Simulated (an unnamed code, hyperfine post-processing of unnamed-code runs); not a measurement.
**CaMnO3: muon sites and local fields**

Wanted: stable muon positions in CaMnO3, their energies and the fields they feel. The muon is a hydrogen atom in the runs.

Calculated with the unnamed code; DFT, PBE+U, plane-wave PAW, PAW set soft_2, collinear spin, scalar-relativistic.

## Step 1: The structure

The structure is orthorhombic, space group Pnma (No. 62). Conventional cell: a = 5.399 Å, b = 7.571 Å, c = 5.333 Å, α = 90.00°, β = 90.00°, γ = 90.00°. Nearest to Mn lie 6 O at 1.94 to 1.95 Å. Nearest to Ca lie 8 O at 2.32 to 2.63 Å. Nearest to O lie 2 Mn at 1.95 Å and 3 Ca at 2.34 to 2.63 Å. O has 2 Mn at 1.94 Å and 2 Ca at 2.32 to 2.41 Å nearest. Farther neighbours and most contacts between anions are not listed.

The magnetic order is assumed, not searched for: a collinear antiferromagnetic pattern that fits the cell.

## Step 2: The host

The host is run first, to get the moments from which the muon runs start.

Input file input.yaml:

```yaml
crystal:
  lattice:
    - [0.0, 0.0, -5.333444]
    - [5.398953, 0.0, 0.0]
    - [0.0, -7.571465, 0.0]
  atoms:
    - { symbol: Mn, position: [0.5, 0.0, 0.0], spin: 3.0 }
    - { symbol: Mn, position: [0.0, 0.5, 0.5], spin: 3.0 }
    - { symbol: Mn, position: [0.5, 0.0, 0.5], spin: -3.0 }
    - { symbol: Mn, position: [0.0, 0.5, 0.0], spin: -3.0 }
    - { symbol: Ca, position: [0.991755, 0.956213, 0.25] }
    - { symbol: Ca, position: [0.508245, 0.456213, 0.25] }
    - { symbol: Ca, position: [0.008245, 0.043787, 0.75] }
    - { symbol: Ca, position: [0.491755, 0.543787, 0.75] }
    - { symbol: O, position: [0.294015, 0.292015, 0.959915] }
    - { symbol: O, position: [0.205985, 0.792015, 0.540085] }
    - { symbol: O, position: [0.705985, 0.707985, 0.459915] }
    - { symbol: O, position: [0.794015, 0.207985, 0.040085] }
    - { symbol: O, position: [0.705985, 0.707985, 0.040085] }
    - { symbol: O, position: [0.794015, 0.207985, 0.459915] }
    - { symbol: O, position: [0.294015, 0.292015, 0.540085] }
    - { symbol: O, position: [0.205985, 0.792015, 0.959915] }
    - { symbol: O, position: [0.077747, 0.518471, 0.25] }
    - { symbol: O, position: [0.422253, 0.018471, 0.25] }
    - { symbol: O, position: [0.922253, 0.481529, 0.75] }
    - { symbol: O, position: [0.577747, 0.981529, 0.75] }
magnetization:
  spin_polarized: true
kpoints:
  mp_grid: { grid: [2, 2, 2] }
scf:
  lower_state_search: "off"
  occupations: { method: fermi_dirac, width: 0.05 }
hamiltonian:
  xc: pbe
  hubbard: [{ species: Mn, l: d, u_eff: 4 }]
output:
  efg:
    contact_densities: true
    quadrupole_moments_barn: { Mn: 0.33, Ca: -0.0408, O: -0.02558 }
  forces: true
```

On the command line:

```console
$ dft run input.yaml --threads 4 --pin off --max-ram 8192MiB --backend cpu --events-out ev --progress --plain --runs-dir out
```

Numbers of over 12 decimals in the logs are rounded to 6 here.

The program printed:

```text
[...]
Engine: dft, aarch64-unknown-linux-gnu
Pseudopotentials: kind: paw
Pseudopotential: Mn, paw, valence charge 15, recommended cutoff 420 eV (normal), Mn.paw
Pseudopotential: Ca, paw, valence charge 10, recommended cutoff 420 eV (normal), Ca.paw
Pseudopotential: O, paw, valence charge 6, recommended cutoff 420 eV (normal), O.paw
Functional definition: PBE
  parameter kappa = 0.804
  parameter beta = 0.066725
  exchange = pbe_x(kappa = kappa, mu = beta*pi^2/3)
  correlation = pbe_c(beta = beta)
Crystal: 20 atoms, lattice volume = 218.020 Å³
Basis set: ecut = 420 eV, 4239 PW (Γ), exchange–correlation on 72×80×108 points (8 copies of the dense FFT grid, shifted against one another)
Bands: 112, of which v1, the nominal top of the filled ones, is band 86 counted from 1 (85 counted from 0)
Symmetry: 4 space group operations
[...]
atom   7  Ca     0.03624982     0.00000432    -0.02495059
  atom   8  Ca     0.03624982    -0.00000432     0.02495059
[...]
atom  17  O      0.00141118     0.00000088     0.00961018
  atom  18  O      0.00141118    -0.00000088    -0.00961018
  atom  19  O     -0.00141118    -0.00000088    -0.00961018
  atom  20  O     -0.00141118     0.00000088     0.00961018
  max |Σ_I F_I| component: 1.04e-17 eV/Å
--- PAW observables at the nuclei: V_zz in 10²¹ V/m², potentials from the cell's mean, atoms counted from 1 ---
[...]
atom   3  Mn V_zz =    -0.488383   η = 0.6990   by run symmetry: allowed   C_q = -3.8970 MHz
            electrostatic potential = -3027.244130 V   contact ρ = 87799.527581 e/Å³   contact ρ_s (e/Å³): all electrons +2.530774, valence -4.216805
  atom   4  Mn V_zz =    -0.488383   η = 0.6990   by run symmetry: allowed   C_q = -3.8970 MHz
            electrostatic potential = -3027.244130 V   contact ρ = 87799.527581 e/Å³   contact ρ_s (e/Å³): all electrons +2.530774, valence -4.216805
[...]
Occupation matrices written to <dir>
[key lines of the parts left out:]
SCF converged after 15 iterations
Magnetization: 0.0000 μB (86.0000 up, 86.0000 down)
Free energy (F): -29677.033936 eV
Fermi energy:    9.559233 eV
```

Wall time 10 s (4 threads of Arm Neoverse V1, shared host); peak memory 1.1 GiB.

The magnetic ions carry 2.74 μB in their spheres.

The cell carries a net spin moment of 0.00 μB and an absolute one of 13.66 μB, so the moments cancel.

## Step 3: Start at (0.191, 0.072, 0.087), cell charge +1

The muon is put 1.62 Å from its nearest atom, a rough guess at a bonding site. The cell has one electron fewer, as for a bare positive muon.

input.yaml, as its differences from that of step 2:

```diff
@@ -6,6 +6,6 @@
   atoms:
-    - { symbol: Mn, position: [0.5, 0.0, 0.0], spin: 3.0 }
-    - { symbol: Mn, position: [0.0, 0.5, 0.5], spin: 3.0 }
-    - { symbol: Mn, position: [0.5, 0.0, 0.5], spin: -3.0 }
-    - { symbol: Mn, position: [0.0, 0.5, 0.0], spin: -3.0 }
+    - { symbol: Mn, position: [0.5, 0.0, 0.0], spin: 2.7 }
+    - { symbol: Mn, position: [0.0, 0.5, 0.5], spin: 2.7 }
+    - { symbol: Mn, position: [0.5, 0.0, 0.5], spin: -2.7 }
+    - { symbol: Mn, position: [0.0, 0.5, 0.0], spin: -2.7 }
     - { symbol: Ca, position: [0.991755, 0.956213, 0.25] }
@@ -26,4 +26,6 @@
     - { symbol: O, position: [0.577747, 0.981529, 0.75] }
+    - { symbol: H, position: [0.19125, 0.07176, 0.08695] }
 magnetization:
   spin_polarized: true
+total_charge: 1
 kpoints:
@@ -41 +43,5 @@
   forces: true
+# [... lines on directions and stored grids left out ...]
+relax:
+  f_tol: 0.03
+  max_steps: 35
```

The program printed:

```text
[...]
Crystal: 21 atoms, lattice volume = 218.020 Å³
Basis set: ecut = 420 eV, 4239 PW (Γ), exchange–correlation on 72×80×108 points (8 copies of the dense FFT grid, shifted against one another)
Bands: 113, of which v1, the nominal top of the filled ones, is band 86 counted from 1 (85 counted from 0)
Symmetry: 1 space group operations
[...]
k-points: 8
[...]
Starting moments: Σ|m| = 10.8 μB on 4 of 21 sites
Starting magnetic order: compensated ferrimagnet; no operation exchanges its spin sublattices
[...]
SCF iter   1: F=—  HF=-29706.135000 eV  |F-HF|=—  |Δ(HF+E_count)|=         —  Δρ=1.09e-1 (↑1.08e-1 ↓1.09e-1)  dr2=8.79e1  dr2_m=2.18e0  M=0.083 μB ∫|m|=12.768 μB  β_m=1.00  ethr=3.10e-3  ⟨swp⟩=6.4  Hψ=7051  notcnv=0  defer=110
[...]
SCF iter   9: F=—  HF=-29700.305387 eV  |F-HF|=—  |Δ(HF+E_count)|=   3.45e-2  Δρ=9.19e-4 (↑8.58e-4 ↓9.19e-4)  dr2=9.52e-3  dr2_m=2.60e-4  M=0.000 μB ∫|m|=13.915 μB  β_m=0.30  ethr=3.06e-5  ⟨swp⟩=2.3  Hψ=2333  notcnv=0  defer=276
[...]
spin-set hold released at iteration 9 (site moments contracting): the magnetisation degrees of freedom join the quasi-Newton model from the next iteration; the mixer history was flushed
SCF iter  10: F=—  HF=-29700.324438 eV  |F-HF|=—  |Δ(HF+E_count)|=   1.91e-2  Δρ=5.78e-4 (↑5.78e-4 ↓5.64e-4)  dr2=1.51e-3  dr2_m=3.62e-4  M=0.000 μB ∫|m|=13.895 μB  β_m=0.57  ethr=5.54e-6  ⟨swp⟩=2.1  Hψ=2335  notcnv=0  defer=276
[...]
SCF iter  16: F=-29700.349326 eV  HF=-29700.349335 eV  |F-HF|=9.00e-6  |Δ(HF+E_count)|=   9.66e-6  Δρ=4.08e-5 (↑3.88e-5 ↓4.08e-5)  dr2=1.09e-5  dr2_m=3.68e-7  M=0.000 μB ∫|m|=13.711 μB  ethr=1.31e-8  ⟨swp⟩=7.8  Hψ=11788  notcnv=0
SCF 1 converged in 16 iterations: F = -29700.349326 eV  dr2 = 1.09e-5
[...]
relax step   1: F+E_penalty+E_count = -29700.34932592 eV  Δ(F+E_penalty+E_count) = +0.000e0 eV  max|allowed force component| = 3.046e0 eV/Å  Δτ_max = 0.0000 Å  (16 SCF iters, dr2 threshold 2.25e-5 eV, accepted)
[...]
relax step   2: F+E_penalty+E_count = -29701.67112866 eV  Δ(F+E_penalty+E_count) = -1.322e0 eV  max|allowed force component| = 1.701e0 eV/Å  Δτ_max = 0.1953 Å  (9 SCF iters, dr2 threshold 1.00e-4 eV, accepted)
[...]
relax step   5: F+E_penalty+E_count = -29703.25584741 eV  Δ(F+E_penalty+E_count) = -6.392e-1 eV  max|allowed force component| = 1.076e0 eV/Å  Δτ_max = 0.2000 Å  (9 SCF iters, dr2 threshold 1.00e-4 eV, accepted)
[...]
Free energy (F): -29703.429801 eV
[...]
Internal energy: -29703.429755 eV  (E = F + TS)
E sigma→0 (E₀):  -29703.429778 eV
Entropy (-TS):   -0.000046 eV (-0.002 meV/atom)
Fermi energy:    9.696929 eV
[...]
--- Forces (eV/Å), atoms counted from 1 ---
  atom   1  Mn    -0.00664668    -0.00149714    -0.00336349
  atom   2  Mn     0.00165658    -0.00086638     0.00194719
  atom   3  Mn     0.00106360    -0.00193867     0.00067671
  atom   4  Mn     0.00806220    -0.00264758     0.00150902
  atom   5  Ca     0.00064392    -0.00190971     0.00203287
  atom   6  Ca     0.00155275     0.00065276    -0.00046213
  atom   7  Ca    -0.00161550     0.00104530    -0.00031343
  atom   8  Ca     0.00319128     0.00336461    -0.00174873
[...]
atom  18  O     -0.00025615     0.00206797    -0.00037547
  atom  19  O     -0.00253319     0.00384122    -0.00155060
  atom  20  O     -0.00050097    -0.00077488     0.00141850
  atom  21  H     -0.00411001    -0.00207320     0.00441287
  max |Σ_I F_I| component: 1.53e-5 eV/Å
[...]
atom   1  Mn V_zz =    -2.839549   η = 0.7247   by run symmetry: allowed   C_q = -22.6578 MHz
[...]
atom   4  Mn V_zz =    +2.997553   η = 0.8785   by run symmetry: allowed   C_q = +23.9186 MHz
[...]
--- Band table (eV; the first three rows and the last of 16) ---
[...]
Occupation matrices written to <dir>
--- Relaxed structure (9 steps of the walk, 9 accepted, 0 SCFs on fresh bases) ---
  F+E_penalty+E_count = -29703.42980148 eV   max|allowed force component| = 8.061e-3 eV/Å
  atoms:
    - { symbol: Mn, position: [0.526564, -0.011599, 0.00481248] }
    - { symbol: Mn, position: [0.00133074, 0.498016, 0.503083] }
    - { symbol: Mn, position: [0.502349, -0.0038013, 0.502553] }
    - { symbol: Mn, position: [-0.00619229, 0.521817, 0.00210345] }
    - { symbol: Ca, position: [0.996744, 0.952263, 0.271418] }
    - { symbol: Ca, position: [0.507610, 0.452296, 0.264770] }
    - { symbol: Ca, position: [0.00128187, 0.033684, 0.733090] }
    - { symbol: Ca, position: [0.491681, 0.538022, 0.744937] }
    - { symbol: O, position: [0.288271, 0.278631, 0.971912] }
    - { symbol: O, position: [0.215102, 0.780662, 0.540727] }
    - { symbol: O, position: [0.713672, 0.709147, 0.466636] }
    - { symbol: O, position: [0.809327, 0.195347, 0.042973] }
    - { symbol: O, position: [0.698816, 0.694072, 0.042923] }
    - { symbol: O, position: [0.789521, 0.209112, 0.468103] }
    - { symbol: O, position: [0.289218, 0.281623, 0.540822] }
    - { symbol: O, position: [0.201096, 0.797456, 0.963227] }
    - { symbol: O, position: [0.074474, 0.516650, 0.251803] }
    - { symbol: O, position: [0.432094, 0.011335, 0.253927] }
    - { symbol: O, position: [0.926841, 0.481034, 0.754809] }
    - { symbol: O, position: [0.577037, 0.976224, 0.756764] }
    - { symbol: H, position: [0.154414, 0.159771, 0.0055555] }
[key lines of the parts left out:]
SCF converged after 8 iterations
Magnetization: 0.0000 μB (86.0000 up, 86.0000 down)
```

It took 84 s on 4 threads; peak memory 1.1 GiB.

Relaxation path:

```csv
step,energy less that of the first step (eV),largest force component (eV/Å)
1,0.0000,3.0462
2,-1.3218,1.7015
3,-2.1952,2.6744
4,-2.2673,5.8818
5,-2.9065,1.0763
6,-3.0475,0.3590
7,-3.0734,0.2142
8,-3.0801,0.0303
9,-3.0805,0.0081
```

The atoms that moved most (Å):

```csv
atom,dx,dy,dz,length
H21,0.475,0.616,0.196,0.803
Ca5,-0.021,-0.162,-0.027,0.166
Mn1,-0.063,-0.036,-0.142,0.159
Ca7,-0.055,0.128,0.037,0.144
Mn4,0.118,-0.016,0.033,0.123
O9,-0.072,-0.091,0.031,0.120
Ca6,-0.021,-0.112,0.003,0.114
O12,-0.068,-0.022,-0.082,0.109
```

The relaxed structure:

```xyz
21
Lattice="0.0000 0.0000 -5.3334 5.3990 0.0000 0.0000 0.0000 -7.5715 0.0000" Properties=species:S:1:pos:R:3 pbc="T T T"
Mn   -0.0626   -0.0364   -2.8084
Mn    2.6888   -3.8091   -0.0071
Mn   -0.0205   -3.8051   -2.6793
Mn    2.8173   -0.0159    0.0330
Ca    5.1412   -2.0550   -5.3161
Ca    2.4419   -2.0047   -2.7073
Ca    0.1819   -5.5506   -0.0068
Ca    2.9048   -5.6403   -2.6224
O     1.5043   -7.3588   -1.5375
O     4.2148   -4.0941   -1.1472
O     3.8287   -3.5331   -3.8063
O     1.0547   -0.3254   -4.3165
O     3.7473   -0.3250   -3.7271
O     1.1290   -3.5442   -4.2109
O     1.5205   -4.0948   -1.5425
O     4.3054   -7.2930   -1.0725
O     2.7894   -1.9065   -0.3972
O     0.0612   -1.9226   -2.3046
O     2.5971   -5.7150   -4.9433
O     5.2706   -5.7298   -3.0776
H     0.8626   -0.0421   -0.8236
```

Nearest to the muon at the end: O 0.99 Å, O 1.87 Å, O 2.00 Å, Mn 2.13 Å, Mn 2.19 Å, Ca 2.32 Å. Contact field 0.020 T.

Local field by direction of the up moments, on the Cartesian axes of the input's lattice (dipolar tensor of the spin density, contact field, Lorentz field 0.000 T):

```csv
moments along,dipolar field (T),|B| (T),precession (MHz)
x,"-0.634, -0.008, -0.025",0.615,83.3
y,"-0.008, 0.024, -0.006",0.045,6.1
z,"-0.025, -0.006, 0.610",0.630,85.4
```

The relaxation ends 147 meV an atom lower, with a largest force component of 0.0081 eV/Å.

## Step 4: Start at (0.332, 0.201, 1.059), cell charge +1

The muon is put 0.92 Å from its nearest atom, a rough guess at a bonding site. The cell has one electron fewer, as for a bare positive muon.

input.yaml, as its differences from that of step 3:

```diff
@@ -26,3 +26,3 @@
     - { symbol: O, position: [0.577747, 0.981529, 0.75] }
-    - { symbol: H, position: [0.19125, 0.07176, 0.08695] }
+    - { symbol: H, position: [0.33155, 0.20121, 1.05943] }
 magnetization:
```

The program printed:

```text
[...]
Crystal: 21 atoms, lattice volume = 218.020 Å³
Basis set: ecut = 420 eV, 4239 PW (Γ), exchange–correlation on 72×80×108 points (8 copies of the dense FFT grid, shifted against one another)
Bands: 113, of which v1, the nominal top of the filled ones, is band 86 counted from 1 (85 counted from 0)
[... 1 set-up line as in the run before ...]
[...]
k-points: 8
[...]
Starting moments: Σ|m| = 10.8 μB on 4 of 21 sites
[...]
SCF iter   1: F=—  HF=-29707.139095 eV  |F-HF|=—  |Δ(HF+E_count)|=         —  Δρ=1.10e-1 (↑1.08e-1 ↓1.10e-1)  dr2=9.00e1  dr2_m=2.10e0  M=-0.014 μB ∫|m|=12.716 μB  β_m=1.00  ethr=3.10e-3  ⟨swp⟩=6.3  Hψ=7107  notcnv=0  defer=130
[...]
- { symbol: Mn, position: [-0.00930828, 0.516072, -0.010092] }
    - { symbol: Ca, position: [0.990810, 0.947134, 0.257850] }
    - { symbol: Ca, position: [0.527572, 0.462215, 0.264122] }
    - { symbol: Ca, position: [0.010433, 0.038242, 0.740704] }
    - { symbol: Ca, position: [0.493581, 0.543850, 0.742743] }
    - { symbol: O, position: [0.290576, 0.282174, 0.969883] }
    - { symbol: O, position: [0.217992, 0.784397, 0.535404] }
    - { symbol: O, position: [0.720369, 0.715032, 0.459658] }
    - { symbol: O, position: [0.795578, 0.202691, 0.038346] }
    - { symbol: O, position: [0.706710, 0.702795, 0.039335] }
    - { symbol: O, position: [0.793960, 0.211401, 0.459164] }
    - { symbol: O, position: [0.294770, 0.286121, 0.540395] }
    - { symbol: O, position: [0.207198, 0.784921, 0.952722] }
    - { symbol: O, position: [0.083352, 0.505744, 0.244146] }
    - { symbol: O, position: [0.423523, 0.020878, 0.245575] }
    - { symbol: O, position: [0.925611, 0.479460, 0.747490] }
    - { symbol: O, position: [0.580364, 0.980949, 0.749227] }
    - { symbol: H, position: [0.245984, 0.250602, 1.094764] }
[key lines of the parts left out:]
SCF converged after 4 iterations
Magnetization: 0.0000 μB (86.0000 up, 86.0000 down)
Free energy (F): -29703.394384 eV
Fermi energy:    9.683969 eV
```

Elapsed: 68 s, on 4 threads; peak memory 1.1 GiB; 4.3 min of CPU time.

The steps of the relaxation:

```csv
step,energy less that of the first step (eV),largest force component (eV/Å)
1,0.0000,5.9704
2,-1.1824,2.5962
3,-1.7630,0.7974
4,-1.9003,0.3416
5,-1.9429,0.3439
6,-1.9514,0.1363
7,-1.9520,0.0150
8,-1.9520,0.0149
```

The atoms that moved most (Å):

```csv
atom,dx,dy,dz,length
H21,0.267,-0.268,0.456,0.592
Ca6,0.032,-0.107,-0.103,0.152
Mn1,-0.059,0.037,-0.111,0.131
Mn4,0.087,0.076,0.050,0.126
O9,-0.053,-0.075,0.018,0.094
O17,-0.069,0.044,-0.030,0.087
O11,0.038,0.002,-0.077,0.086
O10,-0.041,0.035,-0.064,0.084
```

The relaxed structure:

```cif
data_structure
_symmetry_space_group_name_H-M 'P 1'
_symmetry_Int_Tables_number 1
_cell_length_a 5.3334
_cell_length_b 5.3990
_cell_length_c 7.5715
_cell_angle_alpha 90.000
_cell_angle_beta 90.000
_cell_angle_gamma 90.000
_cell_volume 218.02
loop_
_atom_site_label
_atom_site_type_symbol
_atom_site_fract_x
_atom_site_fract_y
_atom_site_fract_z
_atom_site_occupancy
Mn1 Mn 0.52086 0.98903 0.99511 1
Mn2 Mn 0.00790 0.49740 0.49614 1
Mn3 Mn 0.50372 0.00010 0.49675 1
Mn4 Mn 0.99069 0.51607 0.98991 1
Ca5 Ca 0.99081 0.94713 0.25785 1
Ca6 Ca 0.52757 0.46221 0.26412 1
Ca7 Ca 0.01043 0.03824 0.74070 1
Ca8 Ca 0.49358 0.54385 0.74274 1
O9 O 0.29058 0.28217 0.96988 1
O10 O 0.21799 0.78440 0.53540 1
O11 O 0.72037 0.71503 0.45966 1
O12 O 0.79558 0.20269 0.03835 1
O13 O 0.70671 0.70280 0.03933 1
O14 O 0.79396 0.21140 0.45916 1
O15 O 0.29477 0.28612 0.54039 1
O16 O 0.20720 0.78492 0.95272 1
O17 O 0.08335 0.50574 0.24415 1
O18 O 0.42352 0.02088 0.24557 1
O19 O 0.92561 0.47946 0.74749 1
O20 O 0.58036 0.98095 0.74923 1
H21 H 0.24598 0.25060 0.09476 1
```

Nearest to the muon at the end: O 0.99 Å, O 1.93 Å, O 1.98 Å, Mn 2.13 Å, Mn 2.17 Å, Ca 2.28 Å. Contact field 0.025 T.

Local field by direction of the up moments, on the Cartesian axes of the input's lattice (dipolar tensor of the spin density, contact field, Lorentz field 0.000 T):

```csv
moments along,dipolar field (T),|B| (T),precession (MHz)
x,"-0.031, -0.438, -0.018",0.438,59.4
y,"-0.438, 0.004, -0.434",0.617,83.6
z,"-0.018, -0.434, 0.027",0.437,59.2
```

The relaxation ends 93 meV an atom lower, with a largest force component of 0.015 eV/Å.

## Step 5: The sites together

```csv
start,cell charge,energy above the lowest of this charge (eV),nearest atoms (Å),contact field (T),"precession, moments along x, y, z (MHz)"
1,+1,0.00,"O 0.99, O 1.87",0.020,"83.3, 6.1, 85.4"
2,+1,0.04,"O 0.99, O 1.93",0.025,"59.4, 83.6, 59.2"
```

## Step 6: Outcome

```
lowest site found : O 0.99, O 1.87 Å; precession 83.3, 6.1, 85.4 MHz for moments along x, y, z
```

The positive muon binds to one O at 0.99 Å. With the assumed pattern its spin would precess in zero field at 83, 6 or 85 MHz for moments along x, y or z. The field hangs on the pattern, which need not be the crystal's real order. Only a few starting points were tried, so a lower site may exist. The muon is held at rest: its zero-point motion, several tenths of an eV, can reorder sites and changes contact couplings. A charged cell sits in a uniform background, and the muon's images lie only 5.3 Å apart, which can shift site energies by tenths of an eV.

[Logs are printed without paths, hosts, clocks, repeated set-up lines and the standing remarks that a program may print on its own settings, such as how far it seeks lower states.]

[Hosts, paths, dates, database ids (printed as entryN), source tags and the programs' standing remarks are cut or masked in the printed files.]
